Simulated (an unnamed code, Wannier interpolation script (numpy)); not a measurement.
# Strain and the Hall conductivities of MgCd, part 2 of 2

How sensitive is the Hall response of MgCd to the lattice?

unnamed code; PBE, plane waves, spinors with spin–orbit coupling; Wannier interpolation.

So far. Step 5 (SCF on spinors, the unnamed code): The run, held to time reversal, converged; its Fermi energy lies at 10.20 eV on this program's zero. Step 6 (Wannier functions): The run wrote the overlaps, projections and energies for the next step.

**8. SCF on spinors, the unnamed code**

Level of this step: PBE plane-wave DFT on spinors with spin-orbit coupling, PAW potentials (unnamed code).

The cell is changed (axial strain +0.080, counted from the unstrained cell), and the chain is run anew.

The cell differs from the one that the last finished run ended in (a 3.200 → 3.049 Å, b 3.200 → 3.049 Å, c 4.982 → 5.327 Å).

The input, input.yaml:

```yaml
crystal:
  lattice:
    - [3.0487398, 0.0, 0.0]
    - [-1.5243699, 2.64028611, 0.0]
    - [0.0, 0.0, 5.3273085]
  atoms:
    - { symbol: Mg, position: [0.0, 0.0, 0.5] }
    - { symbol: Cd, position: [0.66666667, 0.33333333, 0.0] }
kpoints:
  mp_grid: { grid: [8, 8, 4] }
  band_path:
    path:
      - [0.0, 0.0, 0.0]
      - [0.5000000004, -6.0e-10, 0.0]
      - [0.3333333336, 0.3333333324, 0.0]
      - [0.0, 0.0, 0.0]
      - [0.0, 0.0, 0.5]
      - [0.5000000004, -6.0e-10, 0.5]
    npoints: 15
scf:
  occupations: { method: fermi_dirac, width: 0.05 }
  n_extra_bands: 14
  max_iter: 120
hamiltonian:
  xc: pbe
magnetization:
  noncollinear: true
  spin_orbit: true
output:
  write_bands: true
  eigenvalues: true
checkpoint:
  write: ck
```

Command:

```sh
$ dft run input.yaml --threads 4 --pin off --max-ram 9216MiB --backend cpu --events-out ev --progress --plain --runs-dir out
```

Numbers of over 12 decimals in the logs are rounded to 6 here.

What it wrote:

```text
[...]
Crystal: 2 atoms, lattice volume = 42.882 Å³
Basis set: ecut = 420 eV, 845 PW (Γ)
Bands: 44, of which v1, the nominal top of the filled ones, is band 30 counted from 1 (29 counted from 0)
Symmetry: 12 space group operations + 12 with time reversal
[...]
k-points: 30 of 256 (time reversal used)
Projection manifold: j_resolved (fully-relativistic pseudo-atomic orbitals)
[...]
k-point 0: bands = [... 26 lower, 2.3816, 2.3816, 8.0655, 8.0655, 8.5655, 8.5655, 22.6627, 22.6627, ... 10 higher]
  k-point 1: bands = [... 26 lower, 2.7253, 2.7253, 5.8505, 5.8505, 11.3906, 11.3906, 19.2161, 19.2161, ... 10 higher]
  k-point 2: bands = [... 26 lower, 3.4171, 3.4171, 4.4502, 4.4502, 14.3390, 14.3390, 15.8510, 15.8510, ... 10 higher]
  k-point 29: bands = [... 26 lower, 10.2415, 10.2524, 10.4945, 10.5319, 10.6544, 10.6890, 11.5798, 11.5814, ... 10 higher]
[key lines of the parts left out:]
SCF converged after 8 iterations
Magnetization: |M| = 0.0000 μB,  M = (+0.0000, +0.0000, +0.0000) μB
Free energy (F): -10181.046328 eV
Fermi energy:    10.563429 eV
```

Elapsed: 5.2 s, on 4 threads of Intel Xeon Platinum 8488C (Sapphire Rapids), shared host; peak memory 0.53 GiB.

This step gave:

- Fermi energy: 10.56 eV

The run, held to time reversal, converged; its Fermi energy lies at 10.56 eV on this program's zero.

**9. Overlaps and projections**

The Wannier step is made anew for this run.

Trial orbitals: Mg 3s, Mg 3p, Cd 5s, Cd 5p and Cd 4d (26 spinor functions). The windows are counted from the Fermi energy of the run before: outer to 32.2 eV above it, frozen to 3.0 eV.

input.yaml, the sections that differ from step 8:

```yaml
kpoints:
  mp_grid: { grid: [8, 8, 4] }
checkpoint:
  read: ck
output:
  wannier:
    kmesh: [5, 5, 3]
    projections:
      - { species: Mg, l: s, shell: 3 }
      - { species: Mg, l: p, shell: 3 }
      - { species: Cd, l: s, shell: 5 }
      - { species: Cd, l: p, shell: 5 }
      - { species: Cd, l: d, shell: 4 }
    seedname: w
    disentanglement: { window: [0.6, 42.8], frozen_window: [0.6, 13.56] }
# crystal, scf, hamiltonian, magnetization: as in step 8
```

What it wrote:

```text
[...]
Crystal: 2 atoms, lattice volume = 42.882 Å³
Basis set: ecut = 420 eV, 845 PW (Γ)
Bands: 44, of which v1, the nominal top of the filled ones, is band 30 counted from 1 (29 counted from 0)
Symmetry: 12 space group operations + 12 with time reversal
[...]
k-points: 30 of 256 (time reversal used)
Projection manifold: j_resolved (fully-relativistic pseudo-atomic orbitals)
[...]
k-point 0: bands = [... 26 lower, 2.3816, 2.3816, 8.0655, 8.0655, 8.5655, 8.5655, 22.6627, 22.6627, ... 10 higher]
  k-point 1: bands = [... 26 lower, 2.7253, 2.7253, 5.8505, 5.8505, 11.3906, 11.3906, 19.2161, 19.2161, ... 10 higher]
  k-point 2: bands = [... 26 lower, 3.4171, 3.4171, 4.4502, 4.4502, 14.3390, 14.3390, 15.8510, 15.8510, ... 10 higher]
  k-point 29: bands = [... 26 lower, 10.2415, 10.2524, 10.4945, 10.5319, 10.6543, 10.6890, 11.5798, 11.5814, ... 10 higher]
[key lines of the parts left out:]
SCF converged after 2 iterations
Magnetization: |M| = 0.0000 μB,  M = (+0.0000, +0.0000, +0.0000) μB
Free energy (F): -10181.046328 eV
Fermi energy:    10.563418 eV
```

Wall time 10 s (4 threads); peak memory 0.67 GiB; 31 s of CPU time.

The run wrote the overlaps, projections and energies for the next step.

**10. Berry-phase sums**

The script again builds its own model from the overlaps and sums it.

The input, berry.in:

```
seed = w
model = projections
fermi_energy = 10.56343
temperature = 300
threads = 4
electrons = 14
meshes = 35 35 21  75 75 45  110 110 66
reduce_mesh = true
outer_window = 0.6 39.30
frozen_window = 0.6 13.56
subspace_iterations = 15
spread_steps = 150
start = atomic
l_leaves_out = 2 4  # p shells of the metals
broadening = 0.2
plane = -0.5 -0.0 -0.5  1 0 0  0 0 1
plane_points = 61
node_window = 0.2
node_mesh = 14
bands_file = bands.tsv
path = 0 0 0  0.5 -6e-10 0  0.33333333 0.33333333 0  0 0 0  0 0 0.5  0.5 -6e-10 0.5
check_window = 1.5
```

Command:

```sh
$ python berry.py berry.in
```

What it wrote:

```text
Wannier interpolation of Berry-phase quantities

 bands 82, functions 26, k-points 75 (5 5 3), neighbours 8
 states in the outer window: 52 to 65; frozen: 14 to 18
 subspace: Omega_I = 25.0263 A^2 after 15 iterations; least singular value of the projections 1.42e-01; spread descent 150 steps; share on the trial orbitals 0.9890
 total spread 32.9583 A^2
   n      centre (A)                     spread (A^2)
   1    0.6339   -0.3670    2.8446     1.6735
   2    0.6321   -0.3636    2.8471     1.6791
   3   -0.0070   -0.0026    2.0918     1.8792
   4    0.0036   -0.0020    2.0973     1.8871
   5   -0.6320   -0.3627    2.8538     1.6789
   6   -0.6394   -0.3671    2.8499     1.6683
[...]
sums are averaged over 24 operations of the point group (12 with time reversal)
 Fermi level of the model for 14 electrons at 300 K: 10.4825 eV (-81 meV from the typed one)

 bands on the path within 1.5 eV of the Fermi level: miss against the run's own, r.m.s. 108.3 meV, largest 259 meV (278 levels)
 model ready after 15 s

 anomalous Hall conductivity at the Fermi level (S/cm)
   mesh            T = 0: yz          zx          xy    |  T: yz          zx          xy       seconds   points summed
   35   35   21          0.0         0.0         0.0  |         0.0         0.0         0.0      10.2     25725
   75   75   45          0.0         0.0         0.0  |         0.0         0.0         0.0       5.7     16200
  110  110   66          0.0         0.0         0.0  |         0.0         0.0         0.0      15.8     46800
 mesh 35 35 21: spin Hall z:xy x:yz y:zx      -0.8      64.2     -40.8; orbital      98.1     -51.8      18.9; Nernst   0.000   0.000   0.000
 mesh 75 75 45: spin Hall z:xy x:yz y:zx     -20.6       8.9      -0.9; orbital      96.7     -83.9      12.5; Nernst   0.000   0.000   0.000
 mesh 110 110 66: spin Hall z:xy x:yz y:zx     -26.0      -3.7       9.0; orbital      96.6     -70.9      13.4; Nernst   0.000   0.000   0.000
 largest part removed by the averaging on the shifted mesh 35 35 21 (noise of model and mesh): ahc 9, shc 49, ohc 5

 at the Fermi level, T = 300 K: states below 14.000, density of states 0.675 /eV a cell
[...]
plasma energies xx yy zz (eV):    7.706    7.706    9.704
[...]
spin Hall conductivity ((hbar/e) S/cm); rows current, columns field
   x         0.0        0.0        0.0
             0.0        0.0       -3.7
             0.0       -9.0        0.0
   y         0.0        0.0        3.7
             0.0        0.0        0.0
             9.0        0.0        0.0
   z         0.0      -26.0        0.0
            26.0        0.0        0.0
             0.0        0.0        0.0
 orbital (atom-centred) Hall conductivity ((hbar/e) S/cm); rows current, columns field
   x         0.0        0.0        0.0
             0.0        0.0      -70.9
             0.0      -13.4        0.0
   y         0.0        0.0       70.9
             0.0        0.0        0.0
            13.4        0.0        0.0
   z         0.0       96.6        0.0
           -96.6        0.0        0.0
             0.0        0.0        0.0
[...]
curvature map on 61 x 61 points: largest |Omega| x y z (A^2)       68.0       79.8       46.5

 touching points of neighbouring bands within 0.2 eV: 4 found (1 s; the search isn't exhaustive)
    k (fractional)              lower band  E-EF (eV)  Chern number
   0.0000  -0.4000   0.0000       13       0.192 line or unresolved
  -0.2653  -0.3530   0.4206       13       0.113 line or unresolved
   0.3844  -0.1909   0.0205       13       0.001 line or unresolved
  -0.3394  -0.3360   0.4568       11       0.083 line or unresolved

 done after 50 s
```

It took 50 s on 4 threads; peak memory 0.35 GiB; 2.6 min of CPU time.

The model misses the run's bands near the Fermi energy by more than 50 meV r.m.s. or 400 meV, so its sums are not taken as properties.

This step gave:

- least singular value of the projections: 0.1419
- miss along the path near the Fermi energy, r.m.s.: 0.1083 eV
- miss along the path near the Fermi energy, largest: 0.2588 eV

**11. Results**

| Quantity | Value |
| --- | --- |
| comparison | none obtained |

What this shows: Fewer than two runs gave values that stand (unstrained: the model missed its limits, volume strain +0.030: the model missed its limits and axial strain +0.080: the model missed its limits), so the series gives no comparison.

[Logs and program files are shortened in this print: banners, set-up blocks, solver, clock and traceback lines can be left out without a mark of their own.]

[Logs are printed without paths, hosts, clocks, repeated set-up lines and the standing remarks that a program may print on its own settings, such as how far it seeks lower states.]

[Hosts, paths, dates, database ids (printed as entryN), source tags and the programs' standing remarks are cut or masked in the printed files.]

[Where a cell is said to come from a database of computed structures, the database is the Materials Project.]

[Lattice constants of own cells that a recipe calls measured were typed without a cited source.]
